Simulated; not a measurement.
**MgSc2S4 (Fd-3m): S_i (4-fold void), q = 0**

Wanted: the geometry of S_i (4-fold void) at charge 0 in MgSc2S4 (Fd-3m), and the states that it brings. We take a cell of 56 host atoms with 1 S put in.

Calculated with an electronic-structure code; plane-wave PAW DFT, PBEsol; relaxation and single points of a defect supercell.

**1. The structure**

The cell holds 57 atoms: 8 Mg, 16 Sc and 33 S. Its edges and angles: a = 10.581 Å, b = 10.581 Å, c = 10.581 Å, α = 90.0°, β = 90.0°, γ = 90.0°. It derives from MgSc2S4 (space group Fd-3m). Nearest the centre at fractional (0.162, 0.125, 0.088): S57 at 0.00 Å, Mg1 at 2.36 Å, Mg5 at 2.36 Å, S25 at 2.36 Å, S49 at 2.36 Å, S53 at 2.79 Å, S46 at 2.79 Å, S37 at 3.16 Å.

The host's dielectric constants go in as inputs: 6.61 for the electrons alone, 15.67 with the ions, from a response run on this crystal (DFPT, PBEsol) at that run's own cell.

The cell's shortest repeat is 10.6 Å.

**2. Geometry, PBEsol**

Each atom starts 0.05 Å or so off its site in a random direction: a symmetric start keeps its symmetry, and would miss off-centre moves and Jahn–Teller distortions. Forces are taken at one point at (¼, ¼, ¼).

Contents of q0.relax/input.yaml:

```yaml
crystal:
  lattice:
    - [10.58071308, 0.0, 0.0]
    - [0.0, 10.58071308, 0.0]
    - [0.0, 0.0, 10.58071308]
  atoms:
    - { symbol: Mg, position: [0.0, 0.0, 0.0] }
    - { symbol: Mg, position: [0.0, 0.5, 0.5] }
    - { symbol: Mg, position: [0.5, 0.0, 0.5] }
    - { symbol: Mg, position: [0.5, 0.5, 0.0] }
    - { symbol: Mg, position: [0.25, 0.25, 0.25] }
    - { symbol: Mg, position: [0.25, 0.75, 0.75] }
    - { symbol: Mg, position: [0.75, 0.25, 0.75] }
    - { symbol: Mg, position: [0.75, 0.75, 0.25] }
    - { symbol: Sc, position: [0.125, 0.125, 0.625] }
    - { symbol: Sc, position: [0.125, 0.625, 0.125] }
    - { symbol: Sc, position: [0.625, 0.125, 0.125] }
    - { symbol: Sc, position: [0.625, 0.625, 0.625] }
    - { symbol: Sc, position: [0.375, 0.375, 0.625] }
    - { symbol: Sc, position: [0.375, 0.875, 0.125] }
    - { symbol: Sc, position: [0.875, 0.375, 0.125] }
    - { symbol: Sc, position: [0.875, 0.875, 0.625] }
    - { symbol: Sc, position: [0.375, 0.125, 0.875] }
    - { symbol: Sc, position: [0.375, 0.625, 0.375] }
    - { symbol: Sc, position: [0.875, 0.125, 0.375] }
    - { symbol: Sc, position: [0.875, 0.625, 0.875] }
    - { symbol: Sc, position: [0.125, 0.375, 0.875] }
    - { symbol: Sc, position: [0.125, 0.875, 0.375] }
    - { symbol: Sc, position: [0.625, 0.375, 0.375] }
    - { symbol: Sc, position: [0.625, 0.875, 0.875] }
    - { symbol: S, position: [0.38308278, 0.11691722, 0.11691722] }
    - { symbol: S, position: [0.38308278, 0.61691722, 0.61691722] }
    - { symbol: S, position: [0.88308278, 0.11691722, 0.61691722] }
    - { symbol: S, position: [0.88308278, 0.61691722, 0.11691722] }
    - { symbol: S, position: [0.36691722, 0.36691722, 0.86691722] }
    - { symbol: S, position: [0.36691722, 0.86691722, 0.36691722] }
    - { symbol: S, position: [0.86691722, 0.36691722, 0.36691722] }
    - { symbol: S, position: [0.86691722, 0.86691722, 0.86691722] }
    - { symbol: S, position: [0.36691722, 0.13308278, 0.63308278] }
    - { symbol: S, position: [0.36691722, 0.63308278, 0.13308278] }
    - { symbol: S, position: [0.86691722, 0.13308278, 0.13308278] }
    - { symbol: S, position: [0.86691722, 0.63308278, 0.63308278] }
    - { symbol: S, position: [0.11691722, 0.11691722, 0.38308278] }
    - { symbol: S, position: [0.11691722, 0.61691722, 0.88308278] }
    - { symbol: S, position: [0.61691722, 0.11691722, 0.88308278] }
    - { symbol: S, position: [0.61691722, 0.61691722, 0.38308278] }
    - { symbol: S, position: [0.38308278, 0.38308278, 0.38308278] }
    - { symbol: S, position: [0.38308278, 0.88308278, 0.88308278] }
    - { symbol: S, position: [0.88308278, 0.38308278, 0.88308278] }
    - { symbol: S, position: [0.88308278, 0.88308278, 0.38308278] }
    - { symbol: S, position: [0.13308278, 0.36691722, 0.63308278] }
    - { symbol: S, position: [0.13308278, 0.86691722, 0.13308278] }
    - { symbol: S, position: [0.63308278, 0.36691722, 0.13308278] }
    - { symbol: S, position: [0.63308278, 0.86691722, 0.63308278] }
    - { symbol: S, position: [0.13308278, 0.13308278, 0.86691722] }
    - { symbol: S, position: [0.13308278, 0.63308278, 0.36691722] }
    - { symbol: S, position: [0.63308278, 0.13308278, 0.36691722] }
    - { symbol: S, position: [0.63308278, 0.63308278, 0.86691722] }
    - { symbol: S, position: [0.11691722, 0.38308278, 0.11691722] }
    - { symbol: S, position: [0.11691722, 0.88308278, 0.61691722] }
    - { symbol: S, position: [0.61691722, 0.38308278, 0.61691722] }
    - { symbol: S, position: [0.61691722, 0.88308278, 0.11691722] }
    - { symbol: S, position: [0.161988, 0.125, 0.088012] }
  host:
    repeats: [1, 1, 1]
    atoms:
      - { symbol: Mg, position: [0.0, 0.0, 0.0] }
      - { symbol: Mg, position: [0.0, 0.5, 0.5] }
      # ... 54 more atoms of the perfect host
basis:
  ecutwfc: 420
  xc_grid: 2
hamiltonian:
  xc: pbesol
kpoints:
  mp_grid: { grid: [1, 1, 1], shift: [0.25, 0.25, 0.25] }
scf:
  occupations: { method: fixed }
  max_iter: 60
output:
  forces: true
  charged_corrections:
    epsilon: 6.61
    static_epsilon: 15.67
    defect_position: [0.161988, 0.125, 0.088012]
relax:
  f_tol: 0.02
  max_steps: 80
  random_displacement: { amplitude: 0.05, seed: 8785 }
checkpoint:
  write: "../q0.relax.run"
  compress: false
  write_wavefunctions: true
  write_every: 100000
```

Launch:

```bash
> dft run input.yaml --threads 4 --pin off --max-ram 14131MiB --backend cpu --events-out ev --progress --plain --runs-dir out
```

Numbers of over 12 decimals in the logs are rounded to 6 here.

Output:

```text
[... repeated set-up lines and file paths are left out, and long positions are rounded to six places ...]
Engine: dft, aarch64-unknown-linux-gnu
Pseudopotentials: kind: paw
Pseudopotential: Mg, paw, valence charge 10, recommended cutoff 420 eV (normal), Mg.paw
Pseudopotential: Sc, paw, valence charge 11, recommended cutoff 420 eV (normal), Sc.paw
Pseudopotential: S, paw, valence charge 6, recommended cutoff 420 eV (normal), S.paw
Functional definition: PBEsol
  exchange = pbesol_x
  correlation = pbesol_c
Crystal: 57 atoms, lattice volume = 1184.527 Å³
Basis set: ecut = 420 eV, 23031 PW (Γ), exchange–correlation on 144×144×144 points (8 copies of the dense FFT grid, shifted against one another)
Bands: 284, of which v1, the nominal top of the filled ones, is band 227 counted from 1 (226 counted from 0)
Symmetry: 1 space group operations
k-points: 1
Non-local potential: Mg, projectors of the file, l = 0: 3, l = 1: 2, l = 2: 1
Non-local potential: Sc, projectors of the file, l = 0: 3, l = 1: 2, l = 2: 3, l = 3: 1
Non-local potential: S, projectors of the file, l = 0: 2, l = 1: 2, l = 2: 2
PAW form: soft (Blöchl's): semilocal exchange-correlation on the pseudo side does not see the compensation charge
PAW frozen core: Mg, regenerated for the run's functional, and the local potential with it (the file was generated under x = pbe(κ = 0.804, μ = 0.219515), c = pbe(β = 0.066725))
PAW frozen core: Sc, regenerated for the run's functional, and the local potential with it (the file was generated under x = pbe(κ = 0.804, μ = 0.219515), c = pbe(β = 0.066725))
PAW frozen core: S, regenerated for the run's functional, and the local potential with it (the file was generated under x = pbe(κ = 0.804, μ = 0.219515), c = pbe(β = 0.066725))
PAW one-centre angular grid: Mg, 110 points (default); XC on 64 Gauss nodes
PAW one-centre angular grid: Sc, 590 points (default); XC on 64 Gauss nodes
PAW one-centre angular grid: S, 110 points (default); XC on 64 Gauss nodes
Initial density: superposition of atomic densities (neutral atoms: chi_scale 0, normalization atom), corrected by the library's trained network
Initial wavefunctions: pseudopotential atomic-orbital guess
Functional: x = pbesol(κ = 0.804, μ = 0.123457), c = pbesol(β = 0.046)
SCF iter   1: F=—  HF=-78377.164385 eV  |F-HF|=—  |Δ(HF+E_count)|=         —  Δρ=6.89e-3  dr2=6.75e-1  ethr=1.77e-3  ⟨swp⟩=5.0  Hψ=905  notcnv=0  defer=53
preconditioner: auto → Resta (q_TF=auto, 2.325 Å⁻¹)  ε∞=6.3  [insulator: Δε(μ)=0.180 eV  Ē_g=7.568 eV  n_scr=250 (ndim 8)  ℏωp=17.5 eV  f_vac=0.021  ε∞_Penn≈6.3]
SCF iter   2: F=—  HF=-78377.021329 eV  |F-HF|=—  |Δ(HF+E_count)|=   1.43e-1  Δρ=4.80e-3  dr2=4.14e-1  ethr=1.49e-4  ⟨swp⟩=3.0  Hψ=437  notcnv=0  defer=55
SCF iter   3: F=—  HF=-78377.107950 eV  |F-HF|=—  |Δ(HF+E_count)|=   8.66e-2  Δρ=8.46e-3  dr2=1.47e0  ethr=9.12e-5  ⟨swp⟩=3.0  Hψ=369  notcnv=0  defer=55  recentre
SCF iter   4: F=—  HF=-78376.992769 eV  |F-HF|=—  |Δ(HF+E_count)|=   1.15e-1  Δρ=2.95e-3  dr2=1.63e-1  ethr=9.12e-5  ⟨swp⟩=3.0  Hψ=336  notcnv=0  defer=55
SCF iter   5: F=—  HF=-78376.984504 eV  |F-HF|=—  |Δ(HF+E_count)|=   8.27e-3  Δρ=2.00e-3  dr2=7.64e-2  ethr=3.60e-5  ⟨swp⟩=2.0  Hψ=367  notcnv=0  defer=55
SCF iter   6: F=—  HF=-78376.983452 eV  |F-HF|=—  |Δ(HF+E_count)|=   1.05e-3  Δρ=7.16e-4  dr2=9.58e-3  ethr=1.68e-5  ⟨swp⟩=1.0  Hψ=234  notcnv=0  defer=53
SCF iter   7: F=—  HF=-78376.984181 eV  |F-HF|=—  |Δ(HF+E_count)|=   7.28e-4  Δρ=4.09e-4  dr2=2.61e-3  ethr=2.11e-6  ⟨swp⟩=1.0  Hψ=284  notcnv=0  defer=50
SCF iter   8: F=—  HF=-78376.984311 eV  |F-HF|=—  |Δ(HF+E_count)|=   1.31e-4  Δρ=4.35e-4  dr2=3.72e-3  ethr=5.75e-7  ⟨swp⟩=1.0  Hψ=234  notcnv=0  defer=50
SCF iter   9: F=—  HF=-78376.984594 eV  |F-HF|=—  |Δ(HF+E_count)|=   2.83e-4  Δρ=8.81e-4  dr2=1.54e-2  ethr=5.75e-7  ⟨swp⟩=2.0  Hψ=365  notcnv=0  defer=50  recentre
SCF iter  10: F=—  HF=-78376.984281 eV  |F-HF|=—  |Δ(HF+E_count)|=   3.13e-4  Δρ=1.11e-4  dr2=2.34e-4  ethr=5.75e-7  ⟨swp⟩=2.0  Hψ=235  notcnv=0  defer=50
SCF iter  11: F=—  HF=-78376.984282 eV  |F-HF|=—  |Δ(HF+E_count)|=   1.57e-6  Δρ=8.02e-5  dr2=1.27e-4  ethr=5.16e-8  ⟨swp⟩=1.0  Hψ=234  notcnv=0  defer=50
SCF iter  12: F=-78376.984276 eV  HF=-78376.984279 eV  |F-HF|=2.91e-6  |Δ(HF+E_count)|=   2.84e-6  Δρ=1.59e-5  dr2=4.07e-6  ethr=2.20e-9  ⟨swp⟩=3.0  Hψ=702  notcnv=0
SCF 1 converged in 12 iterations: F = -78376.984276 eV  dr2 = 4.07e-6
  greatest PAW one-centre occupation: 1.000 electrons in one spin orbital (limit 2), on the Mg atom at site 0 (counted from 0), in its partial waves of l = 0
relax step   1: F+E_penalty+E_count = -78376.98427646 eV  Δ(F+E_penalty+E_count) = +0.000e0 eV  max|allowed force component| = 1.791e0 eV/Å  Δτ_max = 0.0000 Å  (12 SCF iters, dr2 threshold 1.00e-5 eV, accepted)
[... the SCF cycles and remarks between the steps are left out from here to the last step ...]
relax step   2: F+E_penalty+E_count = -78378.44801173 eV  Δ(F+E_penalty+E_count) = -1.464e0 eV  max|allowed force component| = 2.009e0 eV/Å  Δτ_max = 0.1948 Å  (6 SCF iters, dr2 threshold 1.00e-4 eV, accepted)
relax step   3: F+E_penalty+E_count = -78379.19798065 eV  Δ(F+E_penalty+E_count) = -7.500e-1 eV  max|allowed force component| = 2.398e0 eV/Å  Δτ_max = 0.1949 Å  (5 SCF iters, dr2 threshold 1.00e-4 eV, accepted)
relax step   4: F+E_penalty+E_count = -78379.83260568 eV  Δ(F+E_penalty+E_count) = -6.346e-1 eV  max|allowed force component| = 1.779e0 eV/Å  Δτ_max = 0.1981 Å  (5 SCF iters, dr2 threshold 1.00e-4 eV, accepted)
relax step   5: F+E_penalty+E_count = -78380.22339907 eV  Δ(F+E_penalty+E_count) = -3.908e-1 eV  max|allowed force component| = 8.218e-1 eV/Å  Δτ_max = 0.1969 Å  (5 SCF iters, dr2 threshold 1.00e-4 eV, accepted)
relax step   6: F+E_penalty+E_count = -78380.45114089 eV  Δ(F+E_penalty+E_count) = -2.277e-1 eV  max|allowed force component| = 6.044e-1 eV/Å  Δτ_max = 0.2000 Å  (5 SCF iters, dr2 threshold 1.00e-4 eV, accepted)
relax step   7: F+E_penalty+E_count = -78380.61754152 eV  Δ(F+E_penalty+E_count) = -1.664e-1 eV  max|allowed force component| = 7.777e-1 eV/Å  Δτ_max = 0.1951 Å  (5 SCF iters, dr2 threshold 7.79e-5 eV, accepted)
relax step   8: F+E_penalty+E_count = -78380.74928888 eV  Δ(F+E_penalty+E_count) = -1.317e-1 eV  max|allowed force component| = 4.472e-1 eV/Å  Δτ_max = 0.1948 Å  (5 SCF iters, dr2 threshold 1.00e-4 eV, accepted)
relax step   9: F+E_penalty+E_count = -78380.87729443 eV  Δ(F+E_penalty+E_count) = -1.280e-1 eV  max|allowed force component| = 3.011e-1 eV/Å  Δτ_max = 0.1950 Å  (5 SCF iters, dr2 threshold 6.61e-5 eV, accepted)
relax step  10: F+E_penalty+E_count = -78380.82917473 eV  Δ(F+E_penalty+E_count) = +4.812e-2 eV  max|allowed force component| = 8.538e-1 eV/Å  Δτ_max = 0.1953 Å  (6 SCF iters, dr2 threshold 3.00e-5 eV, rejected (line search))
relax step  11: F+E_penalty+E_count = -78380.94968385 eV  Δ(F+E_penalty+E_count) = -7.239e-2 eV  max|allowed force component| = 9.340e-2 eV/Å  Δτ_max = 0.0947 Å  (8 SCF iters, accepted)
relax step  12: F+E_penalty+E_count = -78380.95843308 eV  Δ(F+E_penalty+E_count) = -8.749e-3 eV  max|allowed force component| = 6.974e-2 eV/Å  Δτ_max = 0.0615 Å  (7 SCF iters, dr2 threshold 8.39e-7 eV, accepted)
relax step  13: F+E_penalty+E_count = -78380.96093652 eV  Δ(F+E_penalty+E_count) = -2.503e-3 eV  max|allowed force component| = 3.113e-2 eV/Å  Δτ_max = 0.0199 Å  (6 SCF iters, dr2 threshold 4.68e-7 eV, accepted)
SCF iter   1: F=—  HF=-78380.960865 eV  |F-HF|=—  |Δ(HF+E_count)|=         —  Δρ=2.11e-4  dr2=4.32e-4  ethr=1.10e-6  ⟨swp⟩=5.0  Hψ=521  notcnv=0  defer=55
SCF iter   2: F=—  HF=-78380.960782 eV  |F-HF|=—  |Δ(HF+E_count)|=   8.30e-5  Δρ=1.09e-4  dr2=8.77e-5  ethr=9.52e-8  ⟨swp⟩=2.0  Hψ=398  notcnv=0  defer=54
SCF iter   3: F=—  HF=-78380.961386 eV  |F-HF|=—  |Δ(HF+E_count)|=   6.04e-4  Δρ=2.71e-5  dr2=9.78e-6  ethr=1.93e-8  ⟨swp⟩=2.0  Hψ=374  notcnv=0  defer=51
SCF iter   4: F=—  HF=-78380.961386 eV  |F-HF|=—  |Δ(HF+E_count)|=   2.77e-7  Δρ=6.76e-6  dr2=8.13e-7  ethr=2.15e-9  ⟨swp⟩=2.0  Hψ=440  notcnv=0  defer=51
SCF iter   5: F=-78380.961386 eV  HF=-78380.961386 eV  |F-HF|=1.15e-8  |Δ(HF+E_count)|=   9.96e-8  Δρ=2.12e-6  dr2=9.82e-8  ethr=2.20e-11  ⟨swp⟩=3.0  Hψ=1130  notcnv=0
SCF 14 converged in 5 iterations: F = -78380.961386 eV  dr2 = 9.82e-8
relax step  14: F+E_penalty+E_count = -78380.96138610 eV  Δ(F+E_penalty+E_count) = -4.496e-4 eV  max|allowed force component| = 1.014e-2 eV/Å  Δτ_max = 0.0049 Å  (5 SCF iters, accepted)
NSCF: frozen V_eff on 1 k-points
the band table was solved once a step of the walk had ended and its energy, with any forces and stress, was formed, with the checks that follow a solve (1211 applications of the Hamiltonian). They found nothing against the state; [...]
SCF converged after 5 iterations
Free energy (F): -78380.961386 eV
Harris-Foulkes:  -78380.961386 eV  (|F-HF|=1.15e-8)
Internal energy: -78380.961386 eV  (E = F + TS)
E sigma→0 (E₀):  -78380.961386 eV
Fermi energy:    6.146803 eV
--- Per-component energies (eV) ---
  E_band       = -5740.227165
  E_kinetic    = 8360.748743
  E_local      = -33330.591166  (includes V_loc(G=0)·N_el)
  E_nonlocal   = 3005.819347
  E_hartree    = 11863.913991
  E_xc         = -5098.622360
  E_vxc        = -5295.006438  (∫ρ·V_xc dr)
  E_paw        = -36425.915593  (= ΣΔE_a)
  E_vpaw       = -2209.033465  (= ΣTr[D̂ρ^β])
  E_aug_tail   = 0.000193  (compensation charges beyond the density's cutoff)
  E_ewald      = -26760.894166
  E_core_change = 4.579626  (= ΣΔE_core)
  E_smearing   = -0.000000  (= −TS)
  E_closure    = 0.000000  (closes the sum)
  Σ components = -78380.961386   (vs F -78380.961386, Δ=0.00e0)
--- Forces (eV/Å), atoms counted from 1 ---
  atom   1  Mg     0.00599924    -0.00207981     0.00237299
  atom   2  Mg    -0.00091777     0.00086400    -0.00019636
  [... 2 atoms left out ...]
  atom   5  Mg     0.00446156     0.00065529     0.00530076
  [... 11 atoms left out ...]
  atom  17  Sc     0.01013645     0.00018155    -0.00239092
  [... 7 atoms left out ...]
  atom  25  S     -0.00980126     0.00412697    -0.00321791
  [... 9 atoms left out ...]
  atom  35  S     -0.00462572     0.00118984    -0.00000153
  [... 1 atom left out ...]
  atom  37  S      0.00072357    -0.00117724    -0.00049702
  [... 8 atoms left out ...]
  atom  46  S     -0.00161164     0.00093411    -0.00080036
  [... 2 atoms left out ...]
  atom  49  S      0.00254107     0.00484251    -0.00415425
  [... 3 atoms left out ...]
  atom  53  S     -0.00290575     0.00502032    -0.00554850
  [... 3 atoms left out ...]
  atom  57  S     -0.00755446    -0.00258134     0.00201135
  max |Σ_I F_I| component: 7.04e-5 eV/Å
--- Band table (eV) ---
  k-point 0: bands = ["-68.3477", "-68.3176", "-68.3127", "-68.3073", [... 276 left out ...] "10.2642", "10.2932", "10.3179", "10.3427"]
--- Relaxed structure (14 steps of the walk, 13 accepted, 0 SCFs on fresh bases) ---
  F+E_penalty+E_count = -78380.96138610 eV   max|allowed force component| = 1.014e-2 eV/Å
  atoms:
    - { symbol: Mg, position: [-0.009893, -0.011192, 0.015956] }
    - { symbol: Mg, position: [0.002005, 0.500135, 0.503866] }
    [... 2 atoms left out ...]
    - { symbol: Mg, position: [0.251255, 0.252904, 0.248239] }
    [... 11 atoms left out ...]
    - { symbol: Sc, position: [0.397608, 0.128180, 0.879158] }
    [... 7 atoms left out ...]
    - { symbol: S, position: [0.393832, 0.117852, 0.124837] }
    [... 9 atoms left out ...]
    - { symbol: S, position: [0.869930, 0.140685, 0.135647] }
    [... 1 atom left out ...]
    - { symbol: S, position: [0.115646, 0.115300, 0.374192] }
    [... 8 atoms left out ...]
    - { symbol: S, position: [0.138307, 0.864797, 0.138029] }
    [... 2 atoms left out ...]
    - { symbol: S, position: [0.035201, 0.137786, 0.830375] }
    [... 3 atoms left out ...]
    - { symbol: S, position: [0.112857, 0.390642, 0.127910] }
    [... 3 atoms left out ...]
    - { symbol: S, position: [0.177013, 0.134883, -0.028951] }
```

The job ended after 2.6 min (4 threads of Arm Neoverse V2, shared host; peak memory 2 GiB).

Step by step:

```csv
step,energy less that of the first step (eV),largest force component (eV/Å)
1,0.0000,1.7910
2,-1.4637,2.0086
3,-2.2137,2.3975
4,-2.8483,1.7793
5,-3.2391,0.8218
6,-3.4669,0.6044
7,-3.6333,0.7777
8,-3.7650,0.4472
9,-3.8930,0.3011
10,-3.8449,0.8538
11,-3.9654,0.0934
12,-3.9742,0.0697
13,-3.9767,0.0311
14,-3.9771,0.0101
```

Relaxation step 10 was tried and not accepted.

The atoms that moved most (Å, from the sites as typed, ahead of the random displacement, the mean shift of all atoms taken out):

| atom | dx | dy | dz | length |
| --- | --- | --- | --- | --- |
| S57 | 0.160 | 0.097 | -1.246 | 1.260 |
| S49 | -1.035 | 0.042 | -0.395 | 1.109 |
| Sc17 | 0.240 | 0.026 | 0.036 | 0.244 |
| Mg1 | -0.104 | -0.126 | 0.160 | 0.229 |
| Sc21 | -0.051 | -0.166 | 0.091 | 0.196 |
| Sc9 | 0.011 | 0.023 | -0.183 | 0.185 |
| S39 | 0.155 | -0.024 | 0.061 | 0.168 |
| S25 | 0.114 | 0.002 | 0.075 | 0.137 |

The largest force component ends at 0.0101 eV/Å, within the tolerance of 0.02 eV/Å. The energy fell by 3.98 eV, counted from the randomly displaced start.

Neighbours of S57 at the end:

| atom | distance (Å) |
| --- | --- |
| S49 | 2.114 |
| Sc17 | 2.529 |
| Mg1 | 2.554 |
| Sc21 | 2.623 |
| S25 | 2.818 |
| S53 | 3.246 |
| Mg5 | 3.283 |
| S29 | 3.359 |
| S46 | 3.385 |

Among the atoms that came to bonding distance: S49–S57 2.11 Å (from 2.36).

[end of part 1 of 2]

[Logs are printed without paths, hosts, clocks, repeated set-up lines and the standing remarks that a program may print on its own settings, such as how far it seeks lower states.]

[Hosts, paths, dates, database ids (printed as entryN), source tags and the programs' standing remarks are cut or masked in the printed files.]

[A defect's name tells the site on which it was built; relaxed atoms can leave that site.]

[For some hosts the program warned that the k-mesh of the response run may be too coarse for force constants and the static dielectric constant; such warnings are not shown here.]
